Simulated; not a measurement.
# BP (F-43m): V_P-Be_B, q = +1

Aim: the structure, spin and electronic states of V_P-Be_B in BP (F-43m) with charge +1. The model is a cell of 54 host atoms with 1 site emptied and Be put on another atom's site.

Calculated with an electronic-structure code; plane-wave PAW DFT, r2SCAN; relaxation and single points of a defect supercell at fixed charge in a uniform background.

### Step 1. The structure

The cell holds 53 atoms: 26 B, 26 P and 1 Be. Cell: a = 9.623 Å, b = 9.623 Å, c = 9.623 Å, α = 60.0°, β = 60.0°, γ = 60.0°. It derives from BP (space group F-43m). Nearest the centre at fractional (0.292, 0.625, 0.625): Be34 at 0.98 Å, P15 at 2.47 Å, P11 at 2.47 Å, P27 at 2.47 Å, B16 at 2.47 Å, B28 at 2.47 Å, B32 at 2.47 Å, B5 at 3.35 Å. The cell carries charge +1.

The host's dielectric constants go in as inputs: 9.31 for the electrons alone, 9.42 with the ions, computed on the host (DFPT, PBEsol, on the r2SCAN cell), and a cell off the functional's own equilibrium shifts the ionic part.

The cell's shortest repeat is 9.6 Å.

The total moment is held at 1 μB.

### Step 2. Relaxation, r2SCAN

Random displacements of about 0.05 Å break the site symmetry at the start, so that the relaxation can reach a distorted minimum if there is one. Forces are taken on a 2×2×2 shifted mesh. The cell holds 1 electron fewer than the neutral one, with a uniform background that keeps it neutral on the whole. The electron count is odd, so at least one spin is unpaired; this run locks the moment at 1 μB.

Input file qp1_M1.relax/input.yaml:

```yaml
crystal:
  lattice:
    - [0.0, 6.80455623, 6.80455623]
    - [6.80455623, 0.0, 6.80455623]
    - [6.80455623, 6.80455623, 0.0]
  atoms:
    - { symbol: B, position: [0.0, 0.0, 0.0] }
    - { symbol: P, position: [0.25, 0.25, 0.25] }
    - { symbol: B, position: [0.0, 0.0, 0.33333333] }
    - { symbol: P, position: [0.25, 0.25, 0.58333333] }
    - { symbol: B, position: [0.0, 0.0, 0.66666667] }
    - { symbol: P, position: [0.25, 0.25, 0.91666667] }
    - { symbol: B, position: [0.0, 0.33333333, 0.0] }
    - { symbol: P, position: [0.25, 0.58333333, 0.25] }
    - { symbol: B, position: [0.0, 0.33333333, 0.33333333] }
    - { symbol: B, position: [0.0, 0.33333333, 0.66666667] }
    - { symbol: P, position: [0.25, 0.58333333, 0.91666667] }
    - { symbol: B, position: [0.0, 0.66666667, 0.0] }
    - { symbol: P, position: [0.25, 0.91666667, 0.25] }
    - { symbol: B, position: [0.0, 0.66666667, 0.33333333] }
    - { symbol: P, position: [0.25, 0.91666667, 0.58333333] }
    - { symbol: B, position: [0.0, 0.66666667, 0.66666667] }
    - { symbol: P, position: [0.25, 0.91666667, 0.91666667] }
    - { symbol: B, position: [0.33333333, 0.0, 0.0] }
    - { symbol: P, position: [0.58333333, 0.25, 0.25] }
    - { symbol: B, position: [0.33333333, 0.0, 0.33333333] }
    - { symbol: P, position: [0.58333333, 0.25, 0.58333333] }
    - { symbol: B, position: [0.33333333, 0.0, 0.66666667] }
    - { symbol: P, position: [0.58333333, 0.25, 0.91666667] }
    - { symbol: B, position: [0.33333333, 0.33333333, 0.0] }
    - { symbol: P, position: [0.58333333, 0.58333333, 0.25] }
    - { symbol: B, position: [0.33333333, 0.33333333, 0.33333333] }
    - { symbol: P, position: [0.58333333, 0.58333333, 0.58333333] }
    - { symbol: B, position: [0.33333333, 0.33333333, 0.66666667] }
    - { symbol: P, position: [0.58333333, 0.58333333, 0.91666667] }
    - { symbol: B, position: [0.33333333, 0.66666667, 0.0] }
    - { symbol: P, position: [0.58333333, 0.91666667, 0.25] }
    - { symbol: B, position: [0.33333333, 0.66666667, 0.33333333] }
    - { symbol: P, position: [0.58333333, 0.91666667, 0.58333333] }
    - { symbol: Be, position: [0.33333333, 0.66666667, 0.66666667] }
    - { symbol: P, position: [0.58333333, 0.91666667, 0.91666667] }
    - { symbol: B, position: [0.66666667, 0.0, 0.0] }
    - { symbol: P, position: [0.91666667, 0.25, 0.25] }
    - { symbol: B, position: [0.66666667, 0.0, 0.33333333] }
    - { symbol: P, position: [0.91666667, 0.25, 0.58333333] }
    - { symbol: B, position: [0.66666667, 0.0, 0.66666667] }
    - { symbol: P, position: [0.91666667, 0.25, 0.91666667] }
    - { symbol: B, position: [0.66666667, 0.33333333, 0.0] }
    - { symbol: P, position: [0.91666667, 0.58333333, 0.25] }
    - { symbol: B, position: [0.66666667, 0.33333333, 0.33333333] }
    - { symbol: P, position: [0.91666667, 0.58333333, 0.58333333] }
    - { symbol: B, position: [0.66666667, 0.33333333, 0.66666667] }
    - { symbol: P, position: [0.91666667, 0.58333333, 0.91666667] }
    - { symbol: B, position: [0.66666667, 0.66666667, 0.0] }
    - { symbol: P, position: [0.91666667, 0.91666667, 0.25] }
    - { symbol: B, position: [0.66666667, 0.66666667, 0.33333333] }
    - { symbol: P, position: [0.91666667, 0.91666667, 0.58333333] }
    - { symbol: B, position: [0.66666667, 0.66666667, 0.66666667] }
    - { symbol: P, position: [0.91666667, 0.91666667, 0.91666667] }
  host:
    repeats: [3, 3, 3]
    atoms:
      - { symbol: B, position: [0.0, 0.0, 0.0] }
      - { symbol: P, position: [0.75, 0.75, 0.75] }
total_charge: 1
basis:
  ecutwfc: 500
  xc_grid: 2
hamiltonian:
  xc: r2scan
  pseudopotentials: { kind: paw, paw: { folder: soft_1 } }
kpoints:
  mp_grid: { grid: [2, 2, 2], shift: [0.5, 0.5, 0.5] }
magnetization:
  spin_polarized: true
  initial_magnetization: 1
  spin_locking: { lock_magnetization: hard }
scf:
  occupations: { method: fixed }
  max_iter: 60
output:
  forces: true
  charged_corrections:
    epsilon: 9.31
    static_epsilon: 9.42
    defect_position: [0.291667, 0.625, 0.625]
relax:
  f_tol: 0.02
  max_steps: 80
  random_displacement: { amplitude: 0.05, seed: 6925 }
checkpoint:
  write: "../qp1_M1.relax.run"
  compress: false
  write_wavefunctions: true
  write_every: 100000
```

On the command line:

```
dft run input.yaml --threads 4 --pin off --max-ram 7536MiB --backend cpu --events-out ev --progress --plain --runs-dir out
```

Numbers of over 12 decimals in the logs are rounded to 6 here.

The log of the run:

```text
[... repeated set-up lines and file paths are left out, and long positions are rounded to six places ...]
Warning: This run holds its total moment fixed (magnetization.spin_locking.lock_magnetization: hard) and mixes its density by anderson or broyden (scf.mixing.algorithm, typed or taken by auto). [...]
Engine: dft, aarch64-unknown-linux-gnu
Pseudopotentials: kind: paw
Pseudopotential: B, paw, valence charge 3, recommended cutoff 500 eV (meta_gga), soft_1/B.paw
Pseudopotential: P, paw, valence charge 5, recommended cutoff 500 eV (meta_gga), soft_1/P.paw
Pseudopotential: Be, paw, valence charge 2, recommended cutoff 500 eV (meta_gga), soft_1/Be.paw
Functional definition: r2SCAN
  parameter k0 = 0.174
  parameter k1 = 0.065
  parameter a1 = 4.9479
  exchange = r2scan_x(k0 = k0, k1 = k1, a1 = a1)
  correlation = r2scan_c
Crystal: 53 atoms, lattice volume = 630.129 Å³
Basis set: ecut = 500 eV, 16049 PW (Γ), exchange–correlation on 144×144×144 points (8 copies of the dense FFT grid, shifted against one another)
Bands: 158, of which v1, the nominal top of the filled ones, is band 105 counted from 1 (104 counted from 0)
Symmetry: 1 space group operations
k-points: 4 of 8 (time reversal used)
Non-local potential: B, projectors of the file, l = 0: 2, l = 1: 2, l = 2: 1
Non-local potential: P, projectors of the file, l = 0: 2, l = 1: 2, l = 2: 1
Non-local potential: Be, projectors of the file, l = 0: 2, l = 1: 2, l = 2: 1
PAW form: soft (Blöchl's): semilocal exchange-correlation on the pseudo side does not see the compensation charge
PAW frozen core: B, regenerated for the run's functional (the file was generated under x = pbe(κ = 0.804, μ = 0.219515), c = pbe(β = 0.066725))
PAW frozen core: P, regenerated for the run's functional (the file was generated under x = pbe(κ = 0.804, μ = 0.219515), c = pbe(β = 0.066725))
PAW frozen core: Be, regenerated for the run's functional (the file was generated under x = pbe(κ = 0.804, μ = 0.219515), c = pbe(β = 0.066725))
PAW one-centre angular grid: B, 302 points (default); XC on 223 of its mesh's 2233 points in the sphere
PAW one-centre angular grid: P, 302 points (default); XC on 160 Gauss nodes
PAW one-centre angular grid: Be, 302 points (default); XC on 224 Gauss nodes
Initial density: superposition of atomic densities (chi_scale 0.1, normalization cell, long waves kept (reshape's long-wave potential 0.06 eV rms))
Starting moments: Σ|m| = 1 μB on 53 of 53 sites
Initial wavefunctions: pseudopotential atomic-orbital guess
Functional: x = r2scan, c = r2scan; τ floored in thin density (d = 2e-4 eV/Å³)
SCF iter   1: F=—  HF=-23938.582722 eV  |F-HF|=—  |Δ(HF+E_count)|=         —  Δρ=4.17e-2 (↑4.17e-2 ↓4.17e-2)  dr2=4.79e1  dr2_τ=1.28e0  dr2_m=1.67e-2  M=1.000 μB ∫|m|=1.001 μB  β_m=1.20  ethr=3.10e-3  ⟨swp⟩=5.0  Hψ=4834  notcnv=0  defer=408
preconditioner: auto → Resta (q_TF=auto, 2.270 Å⁻¹)  ε∞=4.5  [insulator: Δε(μ)=0.132 eV  Ē_g=11.499 eV  n_scr=136 (ndim 8)  ℏωp=21.4 eV  f_vac=0.000  ε∞_Penn≈4.5]
spin=Collinear: Resta preconditioning applied to the charge; magnetization (m = ρ↑ − ρ↓) channel mixes plain (no charge-response kernel on spin).
SCF iter   2: F=—  HF=-23932.456891 eV  |F-HF|=—  |Δ(HF+E_count)|=    6.13e0  Δρ=2.91e-2 (↑2.91e-2 ↓2.90e-2)  dr2=2.19e1  dr2_τ=4.56e-2  dr2_m=2.45e-4  M=1.000 μB ∫|m|=1.052 μB  β_m=1.20  ethr=3.10e-3  ⟨swp⟩=2.4  Hψ=1969  notcnv=0  defer=406  κ⁻¹=1.0e0(r=1)
SCF iter   3: F=—  HF=-23929.366923 eV  |F-HF|=—  |Δ(HF+E_count)|=    3.09e0  Δρ=9.94e-3 (↑9.94e-3 ↓9.78e-3)  dr2=2.53e0  dr2_τ=8.85e-3  dr2_m=1.10e-2  M=1.000 μB ∫|m|=1.086 μB  β_m=1.20  ethr=3.10e-3  ⟨swp⟩=2.8  Hψ=1747  notcnv=0  defer=408  κ⁻¹=5.9e-2(r=2)
SCF iter   4: F=—  HF=-23929.332209 eV  |F-HF|=—  |Δ(HF+E_count)|=   3.47e-2  Δρ=5.49e-3 (↑5.49e-3 ↓5.48e-3)  dr2=8.92e-1  dr2_τ=2.85e-3  dr2_m=4.76e-4  M=1.000 μB ∫|m|=1.075 μB  β_m=1.20  ethr=1.21e-3  ⟨swp⟩=2.5  Hψ=1172  notcnv=0  defer=408  κ⁻¹=1.4e-2(r=3)
SCF iter   5: F=—  HF=-23929.302977 eV  |F-HF|=—  |Δ(HF+E_count)|=   2.92e-2  Δρ=1.63e-3 (↑1.63e-3 ↓1.61e-3)  dr2=7.26e-2  dr2_τ=3.33e-4  dr2_m=7.08e-4  M=1.000 μB ∫|m|=1.107 μB  β_m=1.20  ethr=4.27e-4  ⟨swp⟩=3.5  Hψ=1940  notcnv=0  defer=411  κ⁻¹=1.1e-3(r=4)
SCF iter   6: F=—  HF=-23929.314027 eV  |F-HF|=—  |Δ(HF+E_count)|=   1.11e-2  Δρ=9.24e-4 (↑9.10e-4 ↓9.24e-4)  dr2=2.19e-2  dr2_τ=9.32e-5  dr2_m=9.04e-5  M=1.000 μB ∫|m|=1.080 μB  β_m=1.20  ethr=3.47e-5  ⟨swp⟩=3.0  Hψ=1401  notcnv=0  defer=412  κ⁻¹=4.9e-4(r=5)
SCF iter   7: F=—  HF=-23929.318689 eV  |F-HF|=—  |Δ(HF+E_count)|=   4.66e-3  Δρ=3.85e-4 (↑3.74e-4 ↓3.85e-4)  dr2=2.15e-3  dr2_τ=4.78e-5  dr2_m=3.23e-5  M=1.000 μB ∫|m|=1.080 μB  β_m=1.20  ethr=1.05e-5  ⟨swp⟩=2.8  Hψ=1664  notcnv=0  defer=412  κ⁻¹=5.3e-5(r=6)
SCF iter   8: F=—  HF=-23929.319344 eV  |F-HF|=—  |Δ(HF+E_count)|=   6.55e-4  Δρ=2.27e-4 (↑2.27e-4 ↓2.25e-4)  dr2=8.31e-4  dr2_τ=1.40e-5  dr2_m=1.75e-6  M=1.000 μB ∫|m|=1.084 μB  β_m=1.20  ethr=1.03e-6  ⟨swp⟩=2.0  Hψ=1795  notcnv=0  defer=412  κ⁻¹=1.2e-5(r=7)
SCF iter   9: F=—  HF=-23929.319711 eV  |F-HF|=—  |Δ(HF+E_count)|=   3.67e-4  Δρ=5.13e-5 (↑5.13e-5 ↓4.22e-5)  dr2=4.34e-5  dr2_τ=2.90e-7  dr2_m=2.41e-6  M=1.000 μB ∫|m|=1.087 μB  β_m=1.20  ethr=3.98e-7  ⟨swp⟩=2.0  Hψ=1611  notcnv=0  defer=412  κ⁻¹=1.5e-6(r=8)
SCF iter  10: F=—  HF=-23929.319746 eV  |F-HF|=—  |Δ(HF+E_count)|=   3.55e-5  Δρ=2.32e-5 (↑2.32e-5 ↓2.12e-5)  dr2=1.21e-5  dr2_τ=1.07e-7  dr2_m=1.42e-7  M=1.000 μB ∫|m|=1.086 μB  β_m=1.20  ethr=4.78e-9  ⟨swp⟩=5.6  Hψ=3999  notcnv=0  κ⁻¹=4.2e-7(r=8)
SCF iter  11: F=—  HF=-23929.319747 eV  |F-HF|=—  |Δ(HF+E_count)|=   7.32e-7  Δρ=1.11e-5 (↑1.05e-5 ↓1.11e-5)  dr2=2.37e-6  dr2_τ=4.24e-8  dr2_m=8.78e-8  M=1.000 μB ∫|m|=1.085 μB  β_m=1.20  ethr=4.78e-9  ⟨swp⟩=4.8  Hψ=3303  notcnv=0  κ⁻¹=1.2e-6(r=8)
SCF iter  12: F=-23929.319748 eV  HF=-23929.319748 eV  |F-HF|=2.03e-7  |Δ(HF+E_count)|=   8.96e-7  Δρ=5.44e-6 (↑5.09e-6 ↓5.44e-6)  dr2=5.81e-7  dr2_τ=9.37e-9  dr2_m=1.89e-8  M=1.000 μB ∫|m|=1.085 μB  ethr=1.13e-9  ⟨swp⟩=4.0  Hψ=2780  notcnv=0
SCF 1 converged in 12 iterations: F = -23929.319748 eV  dr2 = 5.81e-7
  greatest PAW one-centre occupation: 0.772 electrons in one spin orbital (limit 2), on the P atom at site 26 (counted from 0), in its partial waves of l = 0
relax step   1: F+E_penalty+E_count = -23929.31974811 eV  Δ(F+E_penalty+E_count) = +0.000e0 eV  max|allowed force component| = 2.475e0 eV/Å  Δτ_max = 0.0000 Å  (12 SCF iters, dr2 threshold 1.00e-5 eV, accepted)
[... the SCF cycles and remarks between the steps are left out from here to the last step ...]
[...]
SCF iter   2: F=—  HF=-23931.519089 eV  |F-HF|=—  |Δ(HF+E_count)|=   1.76e-4  Δρ=6.76e-5 (↑4.28e-5 ↓6.76e-5)  dr2=7.47e-5  dr2_τ=1.06e-7  dr2_m=1.11e-6  M=1.000 μB ∫|m|=1.108 μB  β_m=1.20  ethr=4.76e-8  ⟨swp⟩=2.0  Hψ=1905  notcnv=0  defer=411  κ⁻¹=1.0e0(r=1)
SCF iter   3: F=—  HF=-23931.519075 eV  |F-HF|=—  |Δ(HF+E_count)|=   1.44e-5  Δρ=3.21e-5 (↑3.21e-5 ↓1.79e-5)  dr2=1.27e-5  dr2_τ=4.55e-8  dr2_m=3.49e-7  M=1.000 μB ∫|m|=1.108 μB  β_m=1.20  ethr=3.58e-8  ⟨swp⟩=2.0  Hψ=1696  notcnv=0  defer=411  κ⁻¹=1.4e-1(r=2)
SCF iter   4: F=—  HF=-23931.519075 eV  |F-HF|=—  |Δ(HF+E_count)|=   2.88e-7  Δρ=1.08e-5 (↑1.08e-5 ↓6.68e-6)  dr2=1.20e-6  dr2_τ=6.45e-9  dr2_m=2.12e-7  M=1.000 μB ∫|m|=1.108 μB  β_m=1.20  ethr=6.09e-9  ⟨swp⟩=2.0  Hψ=1500  notcnv=0  defer=411  κ⁻¹=1.5e-2(r=3)
SCF iter   5: F=—  HF=-23931.519076 eV  |F-HF|=—  |Δ(HF+E_count)|=   1.08e-6  Δρ=5.31e-6 (↑3.57e-6 ↓5.31e-6)  dr2=2.85e-7  dr2_τ=9.59e-10  dr2_m=1.92e-8  M=1.000 μB ∫|m|=1.109 μB  β_m=1.20  ethr=5.72e-10  ⟨swp⟩=3.0  Hψ=2039  notcnv=0  defer=411  κ⁻¹=2.0e-3(r=4)
SCF iter   6: F=—  HF=-23931.519076 eV  |F-HF|=—  |Δ(HF+E_count)|=   1.75e-7  Δρ=1.59e-6 (↑1.45e-6 ↓1.59e-6)  dr2=3.63e-8  dr2_τ=1.33e-10  dr2_m=7.49e-10  M=1.000 μB ∫|m|=1.109 μB  β_m=1.20  ethr=4.78e-11  ⟨swp⟩=5.0  Hψ=3996  notcnv=0  κ⁻¹=4.7e-4(r=5)
SCF iter   7: F=-23931.519076 eV  HF=-23931.519076 eV  |F-HF|=1.80e-9  |Δ(HF+E_count)|=   1.61e-8  Δρ=7.33e-7 (↑7.33e-7 ↓7.30e-7)  dr2=1.14e-8  dr2_τ=3.49e-11  dr2_m=3.89e-11  M=1.000 μB ∫|m|=1.109 μB  ethr=1.74e-11  ⟨swp⟩=3.1  Hψ=2710  notcnv=0
SCF 11 converged in 7 iterations: F = -23931.519076 eV  dr2 = 1.14e-8
relax step  11: F+E_penalty+E_count = -23931.51907619 eV  Δ(F+E_penalty+E_count) = -8.645e-6 eV  max|allowed force component| = 5.370e-3 eV/Å  Δτ_max = 0.0010 Å  (7 SCF iters, accepted)
NSCF: frozen V_eff on 4 k-points
the band table was solved once a step of the walk had ended and its energy, with any forces and stress, was formed, with the checks that follow a solve (7785 applications of the Hamiltonian). They found nothing against the state; [...]
iter 1 solved again at ethr=5.44e-12 eV; its pass at ethr=3.10e-3 eV (dr2=1.14e-8 eV) is discarded
SCF iter   1: F=—  HF=-23931.519076 eV  |F-HF|=—  |Δ(HF+E_count)|=         —  Δρ=7.32e-7 (↑7.32e-7 ↓7.31e-7)  dr2=1.14e-8  dr2_τ=3.51e-11  dr2_m=3.87e-11  M=1.000 μB ∫|m|=1.109 μB  β_m=1.20  ethr=5.44e-12  ⟨swp⟩=1.0  Hψ=3520  notcnv=0
SCF iter   2: F=-23931.519076 eV  HF=-23931.519076 eV  |F-HF|=1.70e-9  |Δ(HF+E_count)|=   1.49e-9  Δρ=5.53e-7 (↑5.53e-7 ↓5.51e-7)  dr2=6.21e-9  dr2_τ=1.55e-11  dr2_m=1.72e-12  M=1.000 μB ∫|m|=1.109 μB  ethr=5.44e-12  ⟨swp⟩=2.4  Hψ=2067  notcnv=0
SCF 12 converged in 2 iterations: F = -23931.519076 eV  dr2 = 6.21e-9
NSCF: frozen V_eff on 4 k-points
the band table was solved once a step of the walk had ended and its energy, with any forces and stress, was formed, with the checks that follow a solve (4860 applications of the Hamiltonian). They found nothing against the state; [...]
SCF converged after 2 iterations
Stability not checked: this state was not tested for a lower state beside it, because the mixer in use, unlike msr1, does not test its closes by its own steps (another_mixer; see scf.mixing.algorithm and scf.lower_state_search)
Magnetization: 1.0000 μB (105.0000 up, 104.0000 down)
Absolute magnetization: 1.1102 μB (∫|ρ↑−ρ↓|, with the PAW one-centre terms)
Spin contamination: 0.0119 ħ² per cell (⟨S²⟩ above its minimum at these occupations)
Per-site moments (μB) at R_I (Å): [(0.0016479, 0.808882), (0.00332318, 0.798844), (0.00174484, 0.807292), [... 50 left out ...]
Free energy (F): -23931.519076 eV
Harris-Foulkes:  -23931.519076 eV  (|F-HF|=1.70e-9)
Internal energy: -23931.519076 eV  (E = F + TS)
E sigma→0 (E₀):  -23931.519076 eV
Fermi energy:    8.564688 (↑ 8.543170, ↓ 8.564688) eV
--- Per-component energies (eV) ---
  E_band       = 426.248175
  E_kinetic    = 3136.126101
  E_local      = -1909.709550  (includes V_loc(G=0)·N_el)
  E_nonlocal   = 1016.600714
  E_hartree    = 579.229378
  E_xc         = -2645.044526
  E_vxc        = -2836.894828  (∫ρ·V_xc dr)
  E_paw        = -16846.459891  (= ΣΔE_a)
  E_vpaw       = -266.975128  (= ΣTr[D̂ρ^β])
  E_aug_tail   = 0.000007  (compensation charges beyond the density's cutoff)
  E_vtau       = 128.642257  (kinetic-family band-sum trace: ∫τ·v_τ [+ j·A + Jᵃ·Aᵃ] dr)
  E_ewald      = -7259.407887
  E_core_change = -2.853423  (= ΣΔE_core)
  E_smearing   = -0.000000  (= −TS)
  E_closure    = 0.000000  (closes the sum)
  E_deformation_potential = 15.863436  (in the stress; not in F)
  Σ components = -23931.519076   (vs F -23931.519076, Δ=0.00e0)
--- Forces (eV/Å), atoms counted from 1 ---
  atom   1  B     -0.00042502     0.00068616    -0.00004112
  atom   2  P      0.00073202    -0.00250449    -0.00016892
  [... 2 atoms left out ...]
  atom   5  B     -0.00127477     0.00389165    -0.00088012
  [... 5 atoms left out ...]
  atom  11  P      0.00190341    -0.00122128     0.00093518
  atom  12  B     -0.00104874     0.00177521     0.00110093
  [... 2 atoms left out ...]
  atom  15  P      0.00216042    -0.00205409     0.00183673
  atom  16  B     -0.00034617    -0.00245349    -0.00198799
  [... 3 atoms left out ...]
  atom  20  B     -0.00093836     0.00299171    -0.00131106
  [... 6 atoms left out ...]
  atom  27  P      0.00057121    -0.00202652     0.00099728
  atom  28  B     -0.00117037    -0.00219848     0.00072131
  [... 3 atoms left out ...]
  atom  32  B     -0.00159489    -0.00008092    -0.00110155
  [... 1 atom left out ...]
  atom  34  Be     0.00003274     0.00286881     0.00012632
  [... 19 atoms left out ...]
  max |Σ_I F_I| component: 8.19e-4 eV/Å
--- Charged-cell corrections in eV (Makov–Payne, q = +1.000 e, ε = 9.420) ---
  F (periodic)     = -23931.519076  (uncorrected; the corrections below are reported, never added to it)
  E_corr1          = +0.257494  (monopole, q²α_M/2εL)
  F Makov-Payne    = -23931.261582  (F + E_corr1; no measured alignment; for a localised charge, not one spread in a band: unchecked)
  no potential alignment in this run, which stands beside a crystal: run the host's input off dft write-host-input, and read the two finished runs by dft place-levels (neither reads a slab, a wire or a sheet, whose cell leaves a vacuum)
--- Band table (eV; the first three rows and the last of 8) ---
  k-point 0 ↑: bands = ["-7.2182", "-6.2088", "-5.6287", "-5.6274", [... 150 left out ...] "14.9186", "15.2484", "15.4774", "15.4832"]
  k-point 1 ↑: bands = ["-6.8974", "-6.5314", "-6.2004", "-5.9419", [... 150 left out ...] "15.2172", "15.2679", "15.3284", "15.3544"]
  [... further k-points left out ...]
--- Relaxed structure (11 steps of the walk, 11 accepted, 0 SCFs on fresh bases) ---
  F+E_penalty+E_count = -23931.51907619 eV   max|allowed force component| = 5.370e-3 eV/Å
  atoms:
    - { symbol: B, position: [-0.000330, 0.000123, -0.000157] }
    - { symbol: P, position: [0.250303, 0.249764, 0.250553] }
    [... 2 atoms left out ...]
    - { symbol: B, position: [-0.001793, 0.003578, 0.666388] }
    [... 5 atoms left out ...]
    - { symbol: P, position: [0.245198, 0.578122, 0.924304] }
    - { symbol: B, position: [-0.001749, 0.666993, 0.002725] }
    [... 2 atoms left out ...]
    - { symbol: P, position: [0.245012, 0.923247, 0.579145] }
    - { symbol: B, position: [-0.029359, 0.677234, 0.677081] }
    [... 3 atoms left out ...]
    - { symbol: B, position: [0.333239, 0.003295, 0.331509] }
    [... 6 atoms left out ...]
    - { symbol: P, position: [0.590254, 0.578033, 0.579234] }
    - { symbol: B, position: [0.343858, 0.303818, 0.677245] }
    [... 3 atoms left out ...]
    - { symbol: B, position: [0.343584, 0.677125, 0.304204] }
    [... 1 atom left out ...]
    - { symbol: Be, position: [0.330864, 0.664652, 0.663827] }
    [... 19 atoms left out ...]
```

Elapsed: 9.8 min, on 4 threads of Arm Neoverse V1, shared host; peak memory 3.5 GiB.

Step by step:

| step | energy less that of the first step (eV) | largest force component (eV/Å) |
| --- | --- | --- |
| 1 | 0.0000 | 2.4745 |
| 2 | -1.6407 | 1.2899 |
| 3 | -2.0868 | 0.4349 |
| 4 | -2.1864 | 0.1761 |
| 5 | -2.1958 | 0.0777 |
| 6 | -2.1985 | 0.0381 |
| 7 | -2.1993 | 0.0056 |
| 8 | -2.1993 | 0.0016 |
| 9 | -2.1993 | 0.0016 |
| 10 | -2.1993 | 0.0019 |
| 11 | -2.1993 | 0.0054 |

The atoms that moved most (Å, from the sites as typed, ahead of the random displacement, the mean shift of all atoms taken out):

| atom | dx | dy | dz | length |
| --- | --- | --- | --- | --- |
| B28 | -0.127 | 0.146 | -0.126 | 0.231 |
| B16 | 0.145 | -0.126 | -0.125 | 0.229 |
| B32 | -0.125 | -0.126 | 0.144 | 0.228 |
| P11 | 0.019 | 0.022 | -0.065 | 0.071 |
| P27 | -0.062 | 0.022 | 0.014 | 0.067 |
| P15 | 0.018 | -0.060 | 0.014 | 0.064 |
| Be34 | -0.031 | -0.033 | -0.027 | 0.053 |
| P51 | 0.008 | 0.005 | 0.031 | 0.033 |

The largest force component ends at 0.0054 eV/Å, within the tolerance of 0.02 eV/Å. The energy fell by 2.20 eV, counted from the randomly displaced start.

The atoms nearest to the centre after the run:

| atom | distance (Å) |
| --- | --- |
| Be34 | 0.925 |
| P15 | 2.505 |
| P27 | 2.508 |
| P11 | 2.513 |
| B32 | 2.682 |
| B16 | 2.683 |
| B28 | 2.684 |
| P25 | 3.350 |
| P21 | 3.350 |
| P13 | 3.351 |
| P6 | 3.351 |
| P51 | 3.351 |
| P47 | 3.351 |
| B12 | 3.378 |
| B24 | 3.379 |
| B50 | 3.379 |

(Part 1 of 2 ends here.)

[Logs are printed without paths, hosts, clocks, repeated set-up lines and the standing remarks that a program may print on its own settings, such as how far it seeks lower states.]

[Hosts, paths, dates, database ids (printed as entryN), source tags and the programs' standing remarks are cut or masked in the printed files.]

[A defect's name tells the site on which it was built; relaxed atoms can leave that site.]

[For some hosts the program warned that the k-mesh of the response run may be too coarse for force constants and the static dielectric constant; such warnings are not shown here.]
